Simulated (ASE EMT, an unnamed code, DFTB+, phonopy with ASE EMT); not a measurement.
**AlPt (Pm-3m): a ladder of cost for phonons**

Aim: how near do cheap force models come to DFT for the phonons of AlPt (Pm-3m)?

Main program and level: unnamed code; DFT LDA, scalar-relativistic, plane waves, PAW (first level).

**1. The structure**

Symmetry: Pm-3m, No. 221, cubic system. Conventional cell: a = 3.092 Å, b = 3.092 Å, c = 3.092 Å, α = 90.00°, β = 90.00°, γ = 90.00°. Nearest to Al lie 8 Pt at 2.68 Å. Nearest to Pt lie 8 Al at 2.68 Å. Farther neighbours are not listed.

**2. A first look**

A cheap run with smearing and empty bands tells whether the crystal has a gap, which sets the smearing width and the k meshes later on.

Contents of input.yaml:

```yaml
crystal:
  lattice:
    - [3.091546, 0.0, 0.0]
    - [0.0, 3.091546, 0.0]
    - [0.0, 0.0, 3.091546]
  atoms:
    - { symbol: Al, position: [0.0, 0.0, 0.0] }
    - { symbol: Pt, position: [0.5, 0.5, 0.5] }
kpoints:
  mp_grid: { grid: [6, 6, 6] }
hamiltonian:
  xc: lda
scf:
  occupations: { method: gaussian, width: 0.1 }
output:
  forces: true
  stress: true
  eigenvalues: true
```

Started as:

```sh
$ dft run input.yaml --threads 2 --pin off --max-ram 5120MiB --backend cpu --events-out ev --progress --plain --runs-dir out
```

Numbers of over 12 decimals in the logs are rounded to 6 here.

What it wrote:

```text
Engine: dft, x86_64-unknown-linux-gnu
Pseudopotentials: kind: paw
Pseudopotential: Al, paw, valence charge 3, recommended cutoff 420 eV (normal), Al.paw
Pseudopotential: Pt, paw, valence charge 18, recommended cutoff 420 eV (normal), Pt.paw
Functional definition: SPW92
  exchange = slater_x
  correlation = pw_c
Crystal: 2 atoms, lattice volume = 29.548 Å³
Basis set: ecut = 420 eV, 587 PW (Γ)
Bands: 15, of which v1, the nominal top of the filled ones, is band 11 counted from 1 (10 counted from 0)
Symmetry: 48 space group operations
Space group: Pm-3m (ITA 221), of the structure as read, at distance tolerance 3.1e-5 Å
k-points: 20 of 216
Non-local potential: Al, projectors of the file, l = 0: 2, l = 1: 2, l = 2: 1
Non-local potential: Pt, projectors of the file, l = 0: 3, l = 1: 2, l = 2: 2, l = 3: 1
PAW form: soft (Blöchl's): semilocal exchange-correlation on the pseudo side does not see the compensation charge
[...]
E_ewald      = -2402.069067
  E_core_change = 0.519586  (= ΣΔE_core)
  E_smearing   = -0.004107  (= −TS)
  E_closure    = 0.000000  (closes the sum)
  Σ components = -12759.710682   (vs F -12759.710682, Δ=0.00e0)
--- Forces (eV/Å), atoms counted from 1 ---
  atom   1  Al     0.00000000    -0.00000000     0.00000000
  atom   2  Pt     0.00000000     0.00000000     0.00000000
  max |Σ_I F_I| component: 2.96e-29 eV/Å
--- Stress (GPa, compression-positive) ---
       -9.461103      -0.000000       0.000000
       -0.000000      -9.461103       0.000000
        0.000000       0.000000      -9.461103
  P = ⅓ Tr σ = -9.4611 GPa (-94.611 kbar)
--- Band table (eV; the first three rows and the last of 20) ---
  k-point 0: bands = [... 7 lower, 13.9746, 13.9746, 13.9746, 20.4365, 20.4365, 20.4365, 25.6658, 25.6658]
  k-point 1: bands = [... 7 lower, 13.5425, 13.5425, 14.0226, 18.2652, 21.2931, 21.2931, 24.8302, 26.0076]
  k-point 2: bands = [... 7 lower, 12.8499, 12.8499, 14.1208, 16.0923, 23.2528, 23.2528, 23.4225, 26.5505]
  k-point 19: bands = [... 7 lower, 15.2744, 15.2744, 17.1137, 18.4090, 18.4090, 18.4090, 21.2821, 22.6174]
[key lines of the parts left out:]
SCF converged after 6 iterations
Free energy (F): -12759.710682 eV
Fermi energy:    16.589602 eV
```

Elapsed: 1.5 s, on 2 threads of Intel Xeon Platinum 8488C (Sapphire Rapids), shared host; peak memory 0.32 GiB; 1.7 s of CPU time.

Worked out from the results:

```yaml
pressure: -9.461 GPa
volume_per_atom: 14.77 Å³
gap_on_the_k_mesh: 0 eV
```

No gap opens on this mesh, so smearing is kept; the start stands at -9.5 GPa.

**3. Rough relaxation**

The start is far from rest, so a first relaxation with loose thresholds takes it most of the way.

input.yaml: that of step 2 with these lines changed.

```diff
@@ -18 +18,6 @@
   eigenvalues: true
+relax:
+  adjacent_minimum: "off"
+  f_tol: 0.05
+  max_steps: 80
+  cell: { stress_tol: 0.5 }
```

What it wrote:

```text
[...]
Crystal: 2 atoms, lattice volume = 29.548 Å³
Basis set: ecut = 420 eV, 587 PW (Γ)
Bands: 15, of which v1, the nominal top of the filled ones, is band 11 counted from 1 (10 counted from 0)
Symmetry: 48 space group operations
[...]
k-points: 20 of 216
[...]
SCF iter   1: F=—  HF=-12759.710170 eV  |F-HF|=—  |Δ(HF+E_count)|=         —  Δρ=4.19e-3  dr2=1.53e-3  ethr=1.77e-3  ⟨swp⟩=5.2  Hψ=1512  notcnv=0
[...]
SCF iter   6: F=-12759.710682 eV  HF=-12759.710682 eV  |F-HF|=3.64e-12  |Δ(HF+E_count)|=  9.09e-12  Δρ=3.45e-7  dr2=1.32e-11  ethr=1.14e-12  ⟨swp⟩=1.9  Hψ=930  notcnv=0
SCF 1 converged in 6 iterations: F = -12759.710682 eV  dr2 = 1.32e-11
[...]
--- Stress (GPa, compression-positive) ---
       -0.020366      -0.000000      -0.000000
       -0.000000      -0.020366      -0.000000
       -0.000000      -0.000000      -0.020366
  P = ⅓ Tr σ = -0.0204 GPa (-0.204 kbar)
--- Band table (eV; the first three rows and the last of 20) ---
  k-point 0: bands = [... 7 lower, 14.9398, 14.9398, 14.9398, 21.6215, 21.6215, 21.6215, 26.9353, 26.9353]
  k-point 1: bands = [... 7 lower, 14.4713, 14.4713, 14.9925, 19.4384, 22.5198, 22.5198, 25.9949, 27.5009]
  k-point 2: bands = [... 7 lower, 13.7250, 13.7250, 15.1005, 17.2193, 24.4473, 24.5378, 24.5378, 28.0565]
  k-point 19: bands = [... 7 lower, 16.3497, 16.3497, 18.4038, 19.4372, 19.4372, 19.4372, 22.7684, 24.0483]
--- Relaxed structure (4 steps of the walk, 4 accepted, 1 SCFs on fresh bases) ---
  F+E_penalty+E_count = -12759.75557361 eV   max|allowed force component| = 1.683e-29 eV/Å   (the final SCF, on the basis selected at the relaxed cell)
  cell:  # Å, volume = 28.1033 Å³
    - [3.040318, 0, 0]
    - [0, 3.040318, 0.0]
    - [0, 0.0, 3.040318]
  atoms:
    - { symbol: Al, position: [0, 0, 0] }
    - { symbol: Pt, position: [0.500000, 0.500000, 0.500000] }
[key lines of the parts left out:]
SCF converged after 6 iterations
Free energy (F): -12759.755574 eV
Fermi energy:    17.711838 eV
```

The job ended after 2.7 s (2 threads; peak memory 0.34 GiB).

Step by step:

```
step  energy less that of the first step (eV)  largest force component (eV/Å)  pressure (GPa)  volume (Å³)
   1                                   0.0000                          0.0000           -9.46        29.55
   2                                  -0.0188                          0.0000            8.64        27.07
   3                                  -0.0450                          0.0000           -0.73        28.20
   4                                  -0.0453                          0.0000           -0.01        28.10
  5*                                  -0.0449                          0.0000           -0.02        28.10
```

Relaxation steps marked * repeat the geometry before them on a plane-wave basis chosen anew for their cell, so energy and pressure can jump there.

Forces are held to the 48 operations that the run works with; a distortion that breaks them can't arise in this run.

```
conventional cell, symmetrised  before  after  change
                         a (Å)   3.092  3.040  -1.7 %
                         b (Å)   3.092  3.040  -1.7 %
                         c (Å)   3.092  3.040  -1.7 %
              volume (Å³/atom)   14.77  14.05  -4.9 %
```

The relaxed structure:

```xyz
2
Lattice="3.0403 0.0000 0.0000 0.0000 3.0403 0.0000 0.0000 0.0000 3.0403" Properties=species:S:1:pos:R:3 pbc="T T T"
Al    0.0000    0.0000    0.0000
Pt    1.5202    1.5202    1.5202
```

Numbers from this step:

| Item | Value |
| --- | --- |
| pressure | -0.02037 GPa |
| volume per atom | 14.05 Å³ |

**4. Relaxing the cell and atoms**

Harmonic phonons need atoms free of forces, and the cell at zero pressure is wanted, so the reference level first brings cell and atoms to rest.

Contents of input.yaml:

```yaml
crystal:
  lattice:
    - [3.0403175642, 0.0, 0.0]
    - [0.0, 3.0403175642, 0.0]
    - [0.0, 0.0, 3.0403175642]
  atoms:
    - { symbol: Al, position: [0.0, 0.0, 0.0] }
    - { symbol: Pt, position: [0.5, 0.5, 0.5] }
kpoints:
  mp_grid: { grid: [12, 12, 12] }
hamiltonian:
  xc: lda
scf:
  occupations: { method: gaussian, width: 0.1 }
output:
  forces: true
  stress: true
  eigenvalues: true
  write_density: true
  write_potential: true
  elf: true
  volumetric_format: npy
relax:
  adjacent_minimum: "off"
  f_tol: 0.005
  max_steps: 80
  cell: { stress_tol: 0.05 }
```

What it wrote:

```text
[...]
Crystal: 2 atoms, lattice volume = 28.103 Å³
Basis set: ecut = 420 eV, 515 PW (Γ)
Bands: 15, of which v1, the nominal top of the filled ones, is band 11 counted from 1 (10 counted from 0)
Symmetry: 48 space group operations
[...]
k-points: 84 of 1728
[...]
SCF iter   1: F=—  HF=-12759.774359 eV  |F-HF|=—  |Δ(HF+E_count)|=         —  Δρ=4.17e-3  dr2=1.77e-3  ethr=1.77e-3  ⟨swp⟩=5.1  Hψ=6250  notcnv=0
[...]
SCF iter   6: F=-12759.774860 eV  HF=-12759.774860 eV  |F-HF|=8.91e-11  |Δ(HF+E_count)|=   3.47e-9  Δρ=9.90e-7  dr2=1.83e-10  ethr=3.49e-11  ⟨swp⟩=5.1  Hψ=6688  notcnv=0
SCF 1 converged in 6 iterations: F = -12759.774860 eV  dr2 = 1.83e-10
[...]
relax step   1: F+E_penalty+E_count = -12759.77486029 eV  Δ(F+E_penalty+E_count) = +0.000e0 eV  max|allowed force component| = 7.363e-30 eV/Å  Δτ_max = 0.0000 Å  P = -0.323 GPa  Ω = 28.103 Å³  (6 SCF iters, dr2 threshold 1.00e-7 eV, accepted)
[...]
relax step   2: F+E_penalty+E_count = -12759.77491217 eV  Δ(F+E_penalty+E_count) = -5.188e-5 eV  max|allowed force component| = 2.939e-29 eV/Å  Δτ_max = 0.0000 Å  P = +0.181 GPa  Ω = 28.037 Å³  energy of the carried Pulay correction = +2.235e-5 eV  (6 SCF iters, dr2 threshold 2.00e-7 eV, accepted)
[...]
relax step   4: F+E_penalty+E_count = -12759.77490164 eV  Δ(F+E_penalty+E_count) = +1.589e-5 eV  max|allowed force component| = 3.819e-29 eV/Å  Δτ_max = 0.0000 Å  P = -0.001 GPa  Ω = 28.061 Å³  stress off target by 1.03e-3 GPa  SCF on the basis re-selected at this cell (its energy is not comparable with the rows above)  (7 SCF iters)
[...]
SCF converged after 7 iterations
Free energy (F): -12759.774902 eV
[...]
Internal energy: -12759.772005 eV  (E = F + TS)
E sigma→0 (E₀):  -12759.773453 eV
Entropy (-TS):   -0.002897 eV (-1.448 meV/atom)
Fermi energy:    17.772100 eV
[...]
--- Stress (GPa, compression-positive) ---
       -0.001027       0.000000      -0.000000
        0.000000      -0.001027      -0.000000
       -0.000000      -0.000000      -0.001027
  P = ⅓ Tr σ = -0.0010 GPa (-0.010 kbar)
--- Band table (eV; the first three rows and the last of 84) ---
  k-point 0: bands = [... 7 lower, 14.9755, 14.9755, 14.9755, 21.6562, 21.6562, 21.6562, 26.9740, 26.9740]
  k-point 1: bands = [... 7 lower, 14.8405, 14.8405, 14.9896, 20.9101, 21.8989, 21.8989, 26.7042, 27.2927]
  k-point 2: bands = [... 7 lower, 14.5054, 14.5054, 15.0284, 19.4742, 22.5562, 22.5562, 26.0298, 27.5455]
  k-point 83: bands = [... 7 lower, 16.3910, 16.3910, 18.4383, 19.4707, 19.4707, 19.4707, 22.8184, 24.0931]
--- Relaxed structure (3 steps of the walk, 3 accepted, 1 SCFs on fresh bases) ---
[...]
cell:  # Å, volume = 28.0608 Å³
    - [3.038785, 0.0, 0.0]
    - [0.0, 3.038785, 0]
    - [0, 0, 3.038785]
  atoms:
    - { symbol: Al, position: [0, 0, 0] }
    - { symbol: Pt, position: [0.500000, 0.500000, 0.500000] }
```

Elapsed: 3.3 s, on 2 threads; peak memory 0.4 GiB.

Little changed from the start: no atom moved by 0.005 Å and no cell edge by 0.1 %.

Numbers from this step:

```
pressure        : -0.001027 GPa
volume per atom : 14.03 Å³
```

**5. Tight relaxation**

Linear response wants forces and stress near zero, so the relaxation is tightened. Mesh or smearing change with it, which can move the cell a little.

Contents of input.yaml:

```yaml
crystal:
  lattice:
    - [3.0387852315, 0.0, 0.0]
    - [0.0, 3.0387852315, 0.0]
    - [0.0, 0.0, 3.0387852315]
  atoms:
    - { symbol: Al, position: [0.0, 0.0, 0.0] }
    - { symbol: Pt, position: [0.5, 0.5, 0.5] }
kpoints:
  mp_grid: { grid: [12, 12, 12] }
hamiltonian:
  xc: lda
scf:
  occupations: { method: methfessel_paxton, width: 0.15 }
output:
  forces: true
  stress: true
  eigenvalues: true
relax:
  adjacent_minimum: "off"
  f_tol: 0.001
  max_steps: 60
  cell: { stress_tol: 0.01 }
```

What it wrote:

```text
[...]
Crystal: 2 atoms, lattice volume = 28.061 Å³
Basis set: ecut = 420 eV, 515 PW (Γ)
Bands: 15, of which v1, the nominal top of the filled ones, is band 11 counted from 1 (10 counted from 0)
Symmetry: 48 space group operations
[...]
k-points: 84 of 1728
[...]
SCF iter   1: F=—  HF=-12759.772930 eV  |F-HF|=—  |Δ(HF+E_count)|=         —  Δρ=4.19e-3  dr2=1.82e-3  ethr=1.77e-3  ⟨swp⟩=5.1  Hψ=6143  notcnv=0
[...]
SCF iter   5: F=-12759.773419 eV  HF=-12759.773419 eV  |F-HF|=4.90e-9  |Δ(HF+E_count)|=   1.37e-8  S|Δr|=    0.00e0  Δρ=6.67e-6  dr2=6.10e-9  ethr=3.43e-10  ⟨swp⟩=2.3  Hψ=4533  notcnv=0
SCF 1 converged in 5 iterations: F = -12759.773419 eV  dr2 = 6.10e-9
[...]
relax step   1: F+E_penalty+E_count = -12759.77341948 eV  Δ(F+E_penalty+E_count) = +0.000e0 eV  max|allowed force component| = 2.317e-29 eV/Å  Δτ_max = 0.0000 Å  P = +0.001 GPa  Ω = 28.061 Å³  (5 SCF iters, dr2 threshold 1.00e-7 eV, accepted)
[...]
SCF 2 converged in 4 iterations: F = -12759.773419 eV  dr2 = 3.92e-13
relax step   2: F+E_penalty+E_count = -12759.77341949 eV  Δ(F+E_penalty+E_count) = -1.934e-9 eV  max|allowed force component| = 2.291e-29 eV/Å  Δτ_max = 0.0000 Å  P = +0.002 GPa  Ω = 28.061 Å³  stress off target by 1.61e-3 GPa  SCF on the basis re-selected at this cell (its energy is not comparable with the rows above)  (4 SCF iters)
basis re-selected at this cell: Δ(F+E_penalty+E_count) = -1.934e-9 eV, ΔP = +0.000 GPa vs the last step (what re-selecting the basis moved, of the pressure what is left beyond the Pulay correction that the steps carried, after the strain that the cell walked since its last selection, with what the two solves' SCF thresholds leave and, on support functions, any second-order correction that the steps lacked; it is no m [...]
SCF converged after 4 iterations
Stability not checked: this state was not tested for a lower state beside it, because cold or Methfessel-Paxton smearing, or corrected tetrahedra, fill the levels in a way that the test cannot read (fill_not_monotonic; see scf.lower_state_search)
Free energy (F): -12759.773419 eV
[...]
Internal energy: -12759.773491 eV  (E = F + TS)
E sigma→0 (E₀):  -12759.773437 eV
Entropy (-TS):   0.000072 eV (0.036 meV/atom)
Fermi energy:    17.771666 eV
[...]
--- Stress (GPa, compression-positive) ---
        0.001614      -0.000000       0.000000
       -0.000000       0.001614      -0.000000
        0.000000      -0.000000       0.001614
  P = ⅓ Tr σ = 0.0016 GPa (0.016 kbar)
--- Band table (eV; the first three rows and the last of 84) ---
  k-point 0: bands = [... 7 lower, 14.9762, 14.9762, 14.9762, 21.6561, 21.6561, 21.6561, 26.9740, 26.9740]
  k-point 1: bands = [... 7 lower, 14.8411, 14.8411, 14.9903, 20.9100, 21.8988, 21.8988, 26.7041, 27.2926]
  k-point 2: bands = [... 7 lower, 14.5060, 14.5060, 15.0291, 19.4743, 22.5561, 22.5561, 26.0297, 27.5455]
  k-point 83: bands = [... 7 lower, 16.3918, 16.3918, 18.4380, 19.4708, 19.4708, 19.4708, 22.8188, 24.0932]
--- Relaxed structure (1 steps of the walk, 1 accepted, 1 SCFs on fresh bases) ---
[...]
cell:  # Å, volume = 28.0608 Å³
    - [3.0387852315, 0.0, 0.0]
    - [0.0, 3.0387852315, 0.0]
    - [0.0, 0.0, 3.0387852315]
  atoms:
    - { symbol: Al, position: [0.0, 0.0, 0.0] }
    - { symbol: Pt, position: [0.5, 0.5, 0.5] }
```

The job ended after 1.7 s (2 threads; peak memory 0.39 GiB; 3.1 s of CPU time).

Little changed from the start: no atom moved by 0.005 Å and no cell edge by 0.1 %.

Numbers from this step:

```yaml
pressure: 0.001614 GPa
```

The pressure is down to 0.002 GPa, small enough for phonons.

(Part 1 of 4 ends here.)

[Host names and launcher messages were left out of these logs when they were recorded.]

[Logs are printed without paths, hosts, clocks, repeated set-up lines and the standing remarks that a program may print on its own settings, such as how far it seeks lower states.]

[Hosts, paths, dates, database ids (printed as entryN), source tags and the programs' standing remarks are cut or masked in the printed files.]
